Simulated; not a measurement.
**In6TeO12 (R-3): O_i (6-fold void), q = −2**

Aim: the structure, spin and electronic states of O_i (6-fold void) in In6TeO12 (R-3) with charge −2. The model is a cell of 57 host atoms with 1 O put in.

Program: an electronic-structure code. Level of theory: plane-wave PAW DFT, LDA; relaxation and single points of a defect supercell at fixed charge in a uniform background. Results are calculated unless marked as measured.

## (1) Starting point

The cell holds 58 atoms: 18 In, 3 Te and 37 O. Its edges and angles: a = 9.389 Å, b = 9.389 Å, c = 8.938 Å, α = 90.0°, β = 90.0°, γ = 120.0°. It derives from In6TeO12 (space group R-3). Nearest the centre at fractional (0.000, 1.000, 0.500): O58 at 0.00 Å, O39 at 2.18 Å, O49 at 2.18 Å, O40 at 2.18 Å, O36 at 2.18 Å, O55 at 2.18 Å, O33 at 2.18 Å, In13 at 2.56 Å. The cell carries charge −2.

The host's dielectric constants go in as inputs: (4.84, 4.84, 4.75) for the electrons alone, (15.58, 15.58, 14.15) with the ions, computed on the host (DFPT, LDA).

The cell's shortest repeat is 8.9 Å.

The run is spin-polarised, with the moment locked to 2 μB.

## (2) Relaxing the atoms, LDA

Random displacements of about 0.05 Å break the site symmetry at the start, so that the relaxation can reach a distorted minimum if there is one. Forces are taken at the zone centre alone. The cell holds 2 electrons more than the neutral one, with a uniform background that keeps it neutral on the whole. The moment is locked at 2 μB to get this spin state; other moments, where tried, are runs of their own.

A first try with fixed occupations did not converge (90 cycles in all, 60 s). This run has a Fermi–Dirac width of 0.01 eV.

Contents of qm2_M2.relax_smeared/input.yaml:

```yaml
crystal:
  lattice:
    - [9.38912535, 0.0, 0.0]
    - [-4.69456267, 8.13122107, 0.0]
    - [0.0, 0.0, 8.93815387]
  atoms:
    - { symbol: In, position: [0.08186484, 0.45211137, 0.31128852] }
    - { symbol: In, position: [0.41519817, 0.11877803, 0.97795518] }
    - { symbol: In, position: [0.7485315, 0.7854447, 0.64462185] }
    - { symbol: In, position: [0.2514685, 0.2145553, 0.35537815] }
    - { symbol: In, position: [0.58480183, 0.88122197, 0.02204482] }
    - { symbol: In, position: [0.91813516, 0.54788863, 0.68871148] }
    - { symbol: In, position: [0.29642014, 0.41519817, 0.02204482] }
    - { symbol: In, position: [0.62975347, 0.08186484, 0.68871148] }
    - { symbol: In, position: [0.9630868, 0.7485315, 0.35537815] }
    - { symbol: In, position: [0.0369132, 0.2514685, 0.64462185] }
    - { symbol: In, position: [0.37024653, 0.91813516, 0.31128852] }
    - { symbol: In, position: [0.70357986, 0.58480183, 0.97795518] }
    - { symbol: In, position: [0.2145553, 0.9630868, 0.64462185] }
    - { symbol: In, position: [0.54788863, 0.62975347, 0.31128852] }
    - { symbol: In, position: [0.88122197, 0.29642014, 0.97795518] }
    - { symbol: In, position: [0.11877803, 0.70357986, 0.02204482] }
    - { symbol: In, position: [0.45211137, 0.37024653, 0.68871148] }
    - { symbol: In, position: [0.7854447, 0.0369132, 0.35537815] }
    - { symbol: Te, position: [0.0, 0.0, 0.0] }
    - { symbol: Te, position: [0.33333333, 0.66666667, 0.66666667] }
    - { symbol: Te, position: [0.66666667, 0.33333333, 0.33333333] }
    - { symbol: O, position: [0.30300262, 0.47972085, 0.78256286] }
    - { symbol: O, position: [0.63633595, 0.14638752, 0.44922953] }
    - { symbol: O, position: [0.96966929, 0.81305419, 0.1158962] }
    - { symbol: O, position: [0.14638752, 0.51005157, 0.55077047] }
    - { symbol: O, position: [0.47972085, 0.17671823, 0.21743714] }
    - { symbol: O, position: [0.81305419, 0.8433849, 0.8841038] }
    - { symbol: O, position: [0.17671823, 0.69699738, 0.78256286] }
    - { symbol: O, position: [0.51005157, 0.36366405, 0.44922953] }
    - { symbol: O, position: [0.8433849, 0.03033071, 0.1158962] }
    - { symbol: O, position: [0.31028737, 0.44558428, 0.27001984] }
    - { symbol: O, position: [0.6436207, 0.11225095, 0.93668651] }
    - { symbol: O, position: [0.97695404, 0.77891761, 0.60335318] }
    - { symbol: O, position: [0.11225095, 0.46863024, 0.06331349] }
    - { symbol: O, position: [0.44558428, 0.13529691, 0.72998016] }
    - { symbol: O, position: [0.77891761, 0.80196357, 0.39664682] }
    - { symbol: O, position: [0.13529691, 0.68971263, 0.27001984] }
    - { symbol: O, position: [0.46863024, 0.3563793, 0.93668651] }
    - { symbol: O, position: [0.80196357, 0.02304596, 0.60335318] }
    - { symbol: O, position: [0.22108239, 0.19803643, 0.60335318] }
    - { symbol: O, position: [0.55441572, 0.86470309, 0.27001984] }
    - { symbol: O, position: [0.88774905, 0.53136976, 0.93668651] }
    - { symbol: O, position: [0.18694581, 0.1566151, 0.1158962] }
    - { symbol: O, position: [0.52027915, 0.82328177, 0.78256286] }
    - { symbol: O, position: [0.85361248, 0.48994843, 0.44922953] }
    - { symbol: O, position: [0.1566151, 0.96966929, 0.8841038] }
    - { symbol: O, position: [0.48994843, 0.63633595, 0.55077047] }
    - { symbol: O, position: [0.82328177, 0.30300262, 0.21743714] }
    - { symbol: O, position: [0.19803643, 0.97695404, 0.39664682] }
    - { symbol: O, position: [0.53136976, 0.6436207, 0.06331349] }
    - { symbol: O, position: [0.86470309, 0.31028737, 0.72998016] }
    - { symbol: O, position: [0.03033071, 0.18694581, 0.8841038] }
    - { symbol: O, position: [0.36366405, 0.85361248, 0.55077047] }
    - { symbol: O, position: [0.69699738, 0.52027915, 0.21743714] }
    - { symbol: O, position: [0.02304596, 0.22108239, 0.39664682] }
    - { symbol: O, position: [0.3563793, 0.88774905, 0.06331349] }
    - { symbol: O, position: [0.68971263, 0.55441572, 0.72998016] }
    - { symbol: O, position: [0.0, 1.0, 0.5] }
  host:
    repeats: [1, 1, 1]
    atoms:
      - { symbol: In, position: [0.08186484, 0.45211137, 0.31128852] }
      - { symbol: In, position: [0.41519817, 0.11877803, 0.97795518] }
      # ... 55 more atoms of the perfect host
total_charge: -2
basis:
  ecutwfc: 420
  xc_grid: 2
hamiltonian:
  xc: lda
kpoints:
  mp_grid: { grid: [1, 1, 1] }
magnetization:
  spin_polarized: true
  initial_magnetization: 2
  spin_locking: { lock_magnetization: hard }
scf:
  occupations: { method: fermi_dirac, width: 0.01 }
  max_iter: 80
output:
  forces: true
  charged_corrections:
    epsilon: [4.84, 4.84, 4.75]
    static_epsilon: [15.58, 15.58, 14.15]
    defect_position: [0.0, 1.0, 0.5]
relax:
  f_tol: 0.02
  max_steps: 80
  random_displacement: { amplitude: 0.05, seed: 9542 }
checkpoint:
  write: "../qm2_M2.relax_smeared.run"
  compress: false
  write_wavefunctions: true
  write_every: 100000
```

Run with:

```console
$ dft run input.yaml --threads 4 --pin off --max-ram 6594MiB --backend cpu --events-out ev --progress --plain --runs-dir out
```

Numbers of over 12 decimals in the logs are rounded to 6 here.

The log of the run:

```text
[... repeated set-up lines and file paths are left out, and long positions are rounded to six places ...]
Engine: dft, aarch64-unknown-linux-gnu
Pseudopotentials: kind: paw
Pseudopotential: In, paw, valence charge 13, recommended cutoff 420 eV (normal), In.paw
Pseudopotential: Te, paw, valence charge 16, recommended cutoff 420 eV (normal), Te.paw
Pseudopotential: O, paw, valence charge 6, recommended cutoff 420 eV (normal), O.paw
Functional definition: SPW92
  exchange = slater_x
  correlation = pw_c
Crystal: 58 atoms, lattice volume = 682.384 Å³
Basis set: ecut = 420 eV, 13385 PW (Γ), exchange–correlation on 128×128×120 points (8 copies of the dense FFT grid, shifted against one another)
Bands: 312, of which v1, the nominal top of the filled ones, is band 253 counted from 1 (252 counted from 0)
Symmetry: 1 space group operations
k-points: 1
Non-local potential: In, projectors of the file, l = 0: 2, l = 1: 2, l = 2: 2, l = 3: 2
Non-local potential: Te, projectors of the file, l = 0: 2, l = 1: 2, l = 2: 2, l = 3: 2
Non-local potential: O, projectors of the file, l = 0: 2, l = 1: 2, l = 2: 1
PAW form: soft (Blöchl's): semilocal exchange-correlation on the pseudo side does not see the compensation charge
PAW frozen core: In, regenerated for the run's functional, and the local potential with it (the file was generated under x = pbe(κ = 0.804, μ = 0.219515), c = pbe(β = 0.066725))
PAW frozen core: Te, regenerated for the run's functional, and the local potential with it (the file was generated under x = pbe(κ = 0.804, μ = 0.219515), c = pbe(β = 0.066725))
PAW frozen core: O, regenerated for the run's functional, and the local potential with it (the file was generated under x = pbe(κ = 0.804, μ = 0.219515), c = pbe(β = 0.066725))
PAW one-centre angular grid: In, 590 points (default); XC on 64 Gauss nodes
PAW one-centre angular grid: Te, 590 points (default); XC on 64 Gauss nodes
PAW one-centre angular grid: O, 110 points (default); XC on 64 Gauss nodes
Initial density: superposition of atomic densities (chi_scale 0.1, normalization cell, long waves kept (reshape's long-wave potential 0.27 eV rms))
Starting moments: Σ|m| = 2 μB on 58 of 58 sites
Initial wavefunctions: pseudopotential atomic-orbital guess
Functional: x = slater, c = lda
SCF iter   1: F=—  HF=-139233.596451 eV  |F-HF|=—  |Δ(HF+E_count)|=         —  Δρ=4.56e-2 (↑3.34e-2 ↓4.56e-2)  dr2=4.30e1  dr2_m=1.94e0  M=2.000 μB ∫|m|=2.115 μB  β_m=0.30  ethr=3.10e-3  ⟨swp⟩=6.0  Hψ=2552  notcnv=0
preconditioner: auto → Resta (q_TF=auto, 2.596 Å⁻¹)  ε∞=4.5  [insulator: Δε(μ)=0.527 eV  Ē_g=16.651 eV  σ=0.010 eV  W_gap=1.00  n_scr=198 (ndim 8)  ℏωp=31.0 eV  f_vac=0.000  D(μ)=0.00/eV (n_scr^D=0)  ε∞_Penn≈4.5]
spin=Collinear: Resta preconditioning applied to the charge; magnetization (m = ρ↑ − ρ↓) channel mixes plain (no charge-response kernel on spin).
SCF iter   2: F=—  HF=-139227.070479 eV  |F-HF|=—  |Δ(HF+E_count)|=    6.53e0  Δρ=2.72e-2 (↑2.50e-2 ↓2.72e-2)  dr2=1.60e1  dr2_m=9.14e-1  M=2.000 μB ∫|m|=2.052 μB  β_m=0.51  ethr=3.10e-3  ⟨swp⟩=2.5  Hψ=1140  notcnv=0  defer=102
SCF iter   3: F=—  HF=-139223.220813 eV  |F-HF|=—  |Δ(HF+E_count)|=    3.85e0  Δρ=1.53e-2 (↑7.10e-3 ↓1.53e-2)  dr2=3.47e0  dr2_m=2.36e-1  M=2.000 μB ∫|m|=2.124 μB  β_m=0.49  ethr=3.10e-3  ⟨swp⟩=2.0  Hψ=1142  notcnv=0  defer=98
SCF iter   4: F=—  HF=-139222.474651 eV  |F-HF|=—  |Δ(HF+E_count)|=   7.46e-1  Δρ=3.13e-3 (↑2.93e-3 ↓3.13e-3)  dr2=1.74e-1  dr2_m=1.65e-2  M=2.000 μB ∫|m|=2.124 μB  β_m=0.60  ethr=6.85e-4  ⟨swp⟩=3.0  Hψ=998  notcnv=0  defer=98
SCF iter   5: F=—  HF=-139222.440262 eV  |F-HF|=—  |Δ(HF+E_count)|=   3.44e-2  Δρ=1.44e-3 (↑1.43e-3 ↓1.44e-3)  dr2=4.75e-2  dr2_m=9.13e-4  M=2.000 μB ∫|m|=2.132 μB  β_m=0.62  ethr=3.45e-5  ⟨swp⟩=2.5  Hψ=1143  notcnv=0  defer=98
SCF iter   6: F=—  HF=-139222.434809 eV  |F-HF|=—  |Δ(HF+E_count)|=   5.45e-3  Δρ=7.53e-4 (↑5.15e-4 ↓7.53e-4)  dr2=9.76e-3  dr2_m=3.33e-4  M=2.000 μB ∫|m|=2.136 μB  β_m=0.67  ethr=9.39e-6  ⟨swp⟩=3.0  Hψ=1002  notcnv=0  defer=98
SCF iter   7: F=—  HF=-139222.434955 eV  |F-HF|=—  |Δ(HF+E_count)|=   1.47e-4  Δρ=3.40e-4 (↑2.57e-4 ↓3.40e-4)  dr2=2.21e-3  dr2_m=6.05e-5  M=2.000 μB ∫|m|=2.137 μB  β_m=0.65  ethr=1.93e-6  ⟨swp⟩=2.0  Hψ=1016  notcnv=0  defer=98
SCF iter   8: F=—  HF=-139222.434767 eV  |F-HF|=—  |Δ(HF+E_count)|=   1.88e-4  Δρ=1.23e-4 (↑1.18e-4 ↓1.23e-4)  dr2=3.30e-4  dr2_m=5.45e-6  M=2.000 μB ∫|m|=2.138 μB  β_m=0.62  ethr=4.37e-7  ⟨swp⟩=2.0  Hψ=1014  notcnv=0  defer=98
SCF iter   9: F=—  HF=-139222.434745 eV  |F-HF|=—  |Δ(HF+E_count)|=   2.20e-5  Δρ=3.77e-5 (↑3.77e-5 ↓3.16e-5)  dr2=2.27e-5  dr2_m=8.73e-7  M=2.000 μB ∫|m|=2.138 μB  β_m=0.70  ethr=6.52e-8  ⟨swp⟩=2.0  Hψ=996  notcnv=0  defer=98
SCF iter  10: F=-139222.434747 eV  HF=-139222.434751 eV  |F-HF|=3.50e-6  |Δ(HF+E_count)|=   5.44e-6  Δρ=1.99e-5 (↑1.77e-5 ↓1.99e-5)  dr2=6.97e-6  dr2_m=1.26e-7  M=2.000 μB ∫|m|=2.138 μB  ethr=1.98e-9  ⟨swp⟩=3.0  Hψ=1614  notcnv=0
SCF 1 converged in 10 iterations: F = -139222.434747 eV  dr2 = 6.97e-6
  greatest PAW one-centre occupation: 1.000 electrons in one spin orbital (limit 2), on the Te atom at site 19 (counted from 0), in its partial waves of l = 2
relax step   1: F+E_penalty+E_count = -139222.43474713 eV  Δ(F+E_penalty+E_count) = +0.000e0 eV  max|allowed force component| = 1.875e0 eV/Å  Δτ_max = 0.0000 Å  (10 SCF iters, dr2 threshold 1.00e-5 eV, accepted)
[... the SCF cycles and remarks between the steps are left out from here to the last step ...]
relax step   2: F+E_penalty+E_count = -139223.47622810 eV  Δ(F+E_penalty+E_count) = -1.041e0 eV  max|allowed force component| = 5.401e-1 eV/Å  Δτ_max = 0.1146 Å  (12 SCF iters, dr2 threshold 1.00e-4 eV, accepted)
relax step   3: F+E_penalty+E_count = -139223.99579401 eV  Δ(F+E_penalty+E_count) = -5.196e-1 eV  max|allowed force component| = 5.237e-1 eV/Å  Δτ_max = 0.2000 Å  (11 SCF iters, dr2 threshold 1.82e-5 eV, accepted)
relax step   4: F+E_penalty+E_count = -139224.06004804 eV  Δ(F+E_penalty+E_count) = -6.425e-2 eV  max|allowed force component| = 4.756e-1 eV/Å  Δτ_max = 0.0776 Å  (8 SCF iters, dr2 threshold 2.28e-5 eV, accepted)
relax step   5: F+E_penalty+E_count = -139224.19028794 eV  Δ(F+E_penalty+E_count) = -1.302e-1 eV  max|allowed force component| = 7.290e-1 eV/Å  Δτ_max = 0.0680 Å  (6 SCF iters, dr2 threshold 1.00e-4 eV, accepted)
relax step   6: F+E_penalty+E_count = -139224.40629073 eV  Δ(F+E_penalty+E_count) = -2.160e-1 eV  max|allowed force component| = 7.491e-1 eV/Å  Δτ_max = 0.2000 Å  (6 SCF iters, dr2 threshold 1.00e-4 eV, accepted)
[...]
relax step  10: F+E_penalty+E_count = -139224.99161684 eV  Δ(F+E_penalty+E_count) = -7.957e-2 eV  max|allowed force component| = 2.612e-1 eV/Å  Δτ_max = 0.2000 Å  (8 SCF iters, dr2 threshold 1.82e-5 eV, accepted)
relax step  11: F+E_penalty+E_count = -139225.00489772 eV  Δ(F+E_penalty+E_count) = -1.328e-2 eV  max|allowed force component| = 2.547e-1 eV/Å  Δτ_max = 0.0520 Å  (7 SCF iters, dr2 threshold 2.22e-5 eV, accepted)
relax step  12: F+E_penalty+E_count = -139225.00950553 eV  Δ(F+E_penalty+E_count) = -4.608e-3 eV  max|allowed force component| = 1.322e-1 eV/Å  Δτ_max = 0.1198 Å  (6 SCF iters, dr2 threshold 6.17e-5 eV, accepted)
relax step  13: F+E_penalty+E_count = -139224.99555196 eV  Δ(F+E_penalty+E_count) = +1.395e-2 eV  max|allowed force component| = 2.746e-1 eV/Å  Δτ_max = 0.1707 Å  (8 SCF iters, dr2 threshold 4.70e-6 eV, rejected (line search))
relax step  14: F+E_penalty+E_count = -139225.02264728 eV  Δ(F+E_penalty+E_count) = -1.314e-2 eV  max|allowed force component| = 3.542e-2 eV/Å  Δτ_max = 0.0853 Å  (10 SCF iters, accepted)
SCF iter   1: F=—  HF=-139225.023089 eV  |F-HF|=—  |Δ(HF+E_count)|=         —  Δρ=5.84e-4 (↑3.70e-4 ↓5.84e-4)  dr2=1.92e-3  dr2_m=4.47e-4  M=2.000 μB ∫|m|=2.082 μB  β_m=0.30  ethr=4.61e-6  ⟨swp⟩=5.5  Hψ=1614  notcnv=0  defer=105
SCF iter   2: F=—  HF=-139225.022821 eV  |F-HF|=—  |Δ(HF+E_count)|=   2.67e-4  Δρ=3.90e-4 (↑2.51e-4 ↓3.90e-4)  dr2=7.07e-4  dr2_m=2.21e-4  M=2.000 μB ∫|m|=2.082 μB  β_m=0.54  ethr=3.79e-7  ⟨swp⟩=1.5  Hψ=719  notcnv=0  defer=105
SCF iter   3: F=—  HF=-139225.022739 eV  |F-HF|=—  |Δ(HF+E_count)|=   8.28e-5  Δρ=1.45e-4 (↑6.97e-5 ↓1.45e-4)  dr2=2.11e-4  dr2_m=2.31e-5  M=2.000 μB ∫|m|=2.082 μB  β_m=0.49  ethr=1.40e-7  ⟨swp⟩=2.0  Hψ=967  notcnv=0  defer=105
SCF iter   4: F=—  HF=-139225.022721 eV  |F-HF|=—  |Δ(HF+E_count)|=   1.79e-5  Δρ=3.01e-5 (↑2.55e-5 ↓3.01e-5)  dr2=1.39e-5  dr2_m=1.39e-6  M=2.000 μB ∫|m|=2.082 μB  β_m=0.60  ethr=4.17e-8  ⟨swp⟩=2.0  Hψ=966  notcnv=0  defer=105
SCF iter   5: F=—  HF=-139225.023548 eV  |F-HF|=—  |Δ(HF+E_count)|=   8.27e-4  Δρ=1.46e-5 (↑1.21e-5 ↓1.46e-5)  dr2=4.23e-6  dr2_m=9.89e-8  M=2.000 μB ∫|m|=2.082 μB  β_m=0.57  ethr=2.74e-9  ⟨swp⟩=2.0  Hψ=967  notcnv=0  defer=105
SCF iter   6: F=—  HF=-139225.023547 eV  |F-HF|=—  |Δ(HF+E_count)|=   8.02e-7  Δρ=3.81e-6 (↑2.98e-6 ↓3.81e-6)  dr2=2.52e-7  dr2_m=1.47e-8  M=2.000 μB ∫|m|=2.082 μB  β_m=0.72  ethr=8.37e-10  ⟨swp⟩=2.0  Hψ=930  notcnv=0  defer=105
SCF iter   7: F=-139225.023547 eV  HF=-139225.023547 eV  |F-HF|=4.99e-8  |Δ(HF+E_count)|=   7.33e-9  Δρ=1.85e-6 (↑1.74e-6 ↓1.85e-6)  dr2=7.26e-8  dr2_m=9.98e-10  M=2.000 μB ∫|m|=2.082 μB  ethr=1.98e-11  ⟨swp⟩=3.0  Hψ=1614  notcnv=0
SCF 15 converged in 7 iterations: F = -139225.023547 eV  dr2 = 7.26e-8
relax step  15: F+E_penalty+E_count = -139225.02354707 eV  Δ(F+E_penalty+E_count) = -8.998e-4 eV  max|allowed force component| = 9.827e-3 eV/Å  Δτ_max = 0.0089 Å  (7 SCF iters, accepted)
NSCF: frozen V_eff on 1 k-points
the band table was solved once a step of the walk had ended and its energy, with any forces and stress, was formed, with the checks that follow a solve (2336 applications of the Hamiltonian). They found nothing against the state; [...]
SCF converged after 7 iterations
Stability checked in part: among states of this total moment the steps that led to this state did not find it unstable. No probe was made; neither looks for a lower state of another moment (fixed_total_moment; see scf.lower_state_search)
Magnetization: 2.0000 μB (254.0000 up, 252.0000 down)
Absolute magnetization: 2.0518 μB (∫|ρ↑−ρ↓|, with the PAW one-centre terms)
Spin contamination: 0.0032 ħ² per cell (⟨S²⟩ above its minimum at these occupations)
Per-site moments (μB) at R_I (Å): [(0.00679166, 0.852825), (0.00623834, 0.852188), (0.016083, 0.859785), [... 55 left out ...]
Free energy (F): -139225.023547 eV
Harris-Foulkes:  -139225.023547 eV  (|F-HF|=4.99e-8)
Internal energy: -139225.023547 eV  (E = F + TS)
E sigma→0 (E₀):  -139225.023547 eV
Fermi energy:    10.707240 (↑ 11.990275, ↓ 10.253737) eV
--- Per-component energies (eV) ---
  E_band       = -353.480739
  E_kinetic    = 11513.352667
  E_local      = -31936.628253  (includes V_loc(G=0)·N_el)
  E_nonlocal   = 7690.464079
  E_hartree    = 13070.269832
  E_xc         = -6899.998798
  E_vxc        = -5596.110364  (∫ρ·V_xc dr)
  E_paw        = -91384.285388  (= ΣΔE_a)
  E_vpaw       = -8165.190740  (= ΣTr[D̂ρ^β])
  E_aug_tail   = 0.092229  (compensation charges beyond the density's cutoff)
  E_ewald      = -41289.033649
  E_core_change = 10.743734  (= ΣΔE_core)
  E_smearing   = -0.000000  (= −TS)
  E_closure    = 0.000000  (closes the sum)
  E_deformation_potential = -36.597846  (in the stress; not in F)
  Σ components = -139225.023547   (vs F -139225.023547, Δ=0.00e0)
--- Forces (eV/Å), atoms counted from 1 ---
  atom   1  In    -0.00173564    -0.00033164    -0.00025000
  atom   2  In     0.00217474    -0.00336655    -0.00478845
  atom   3  In    -0.00941385     0.00666677     0.00523854
  [... 9 atoms left out ...]
  atom  13  In     0.00002015     0.00668010    -0.00587377
  [... 4 atoms left out ...]
  atom  18  In    -0.00029804    -0.00058644     0.00714064
  [... 14 atoms left out ...]
  atom  33  O     -0.00166464     0.00127854    -0.00235267
  [... 2 atoms left out ...]
  atom  36  O      0.00784920    -0.00429697     0.00362006
  [... 2 atoms left out ...]
  atom  39  O     -0.00024126    -0.00018563    -0.00233802
  atom  40  O      0.00101317    -0.00787350     0.00673705
  [... 8 atoms left out ...]
  atom  49  O     -0.00014103     0.00099355     0.00636433
  [... 5 atoms left out ...]
  atom  55  O     -0.00082508     0.00241440     0.00123633
  [... 2 atoms left out ...]
  atom  58  O      0.00286798     0.00982719     0.00087827
  max |Σ_I F_I| component: 1.95e-5 eV/Å
--- Charged-cell corrections in eV (Makov–Payne, q = -2.000 e, ε = [15.580, 15.580, 14.150]) ---
  F (periodic)     = -139225.023547  (uncorrected; the corrections below are reported, never added to it)
  E_corr1          = +0.619121  (monopole, q²α_M/2ε̄L, of the cell on which ε is isotropic)
  F Makov-Payne    = -139224.404426  (F + E_corr1; no measured alignment; for a localised charge, not one spread in a band: unchecked)
  no potential alignment in this run, which stands beside a crystal: run the host's input off dft write-host-input, and read the two finished runs by dft place-levels (neither reads a slab, a wire or a sheet, whose cell leaves a vacuum)
--- Band table (eV) ---
  k-point 0 ↑: bands = ["-28.1080", "-28.0986", "-28.0122", "-28.0121", [... 304 left out ...] "20.0349", "20.0877", "20.1347", "20.1544"]
  k-point 0 ↓: bands = ["-28.0971", "-28.0877", "-28.0050", "-28.0043", [... 304 left out ...] "20.0647", "20.1238", "20.1681", "20.1866"]
--- Relaxed structure (15 steps of the walk, 14 accepted, 0 SCFs on fresh bases) ---
  F+E_penalty+E_count = -139225.02354707 eV   max|allowed force component| = 9.827e-3 eV/Å
  atoms:
    - { symbol: In, position: [0.076714, 0.450775, 0.314920] }
    - { symbol: In, position: [0.412302, 0.121511, 0.976625] }
    - { symbol: In, position: [0.779624, 0.802453, 0.635798] }
    [... 9 atoms left out ...]
    - { symbol: In, position: [0.207335, 0.949253, 0.644905] }
    [... 4 atoms left out ...]
    - { symbol: In, position: [0.778221, 0.036729, 0.348005] }
    [... 14 atoms left out ...]
    - { symbol: O, position: [0.979818, 0.746792, 0.583829] }
    [... 2 atoms left out ...]
    - { symbol: O, position: [0.783512, 0.804355, 0.391225] }
    [... 2 atoms left out ...]
    - { symbol: O, position: [0.765335, 0.012030, 0.586979] }
    - { symbol: O, position: [0.247501, 0.255397, 0.579841] }
    [... 8 atoms left out ...]
    - { symbol: O, position: [0.198930, 0.978765, 0.395504] }
    [... 5 atoms left out ...]
    - { symbol: O, position: [0.016146, 0.217106, 0.389460] }
    [... 2 atoms left out ...]
    - { symbol: O, position: [0.033836, 1.020818, 0.638150] }
```

Run time: 2.3 min. Hardware: 4 threads of Arm Neoverse V2, shared host; peak memory 1.5 GiB; 8.8 min of CPU time.

(Continued in part 2 of 2.)

[Logs are printed without paths, hosts, clocks, repeated set-up lines and the standing remarks that a program may print on its own settings, such as how far it seeks lower states.]

[Hosts, paths, dates, database ids (printed as entryN), source tags and the programs' standing remarks are cut or masked in the printed files.]

[A defect's name tells the site on which it was built; relaxed atoms can leave that site.]

[For some hosts the program warned that the k-mesh of the response run may be too coarse for force constants and the static dielectric constant; such warnings are not shown here.]
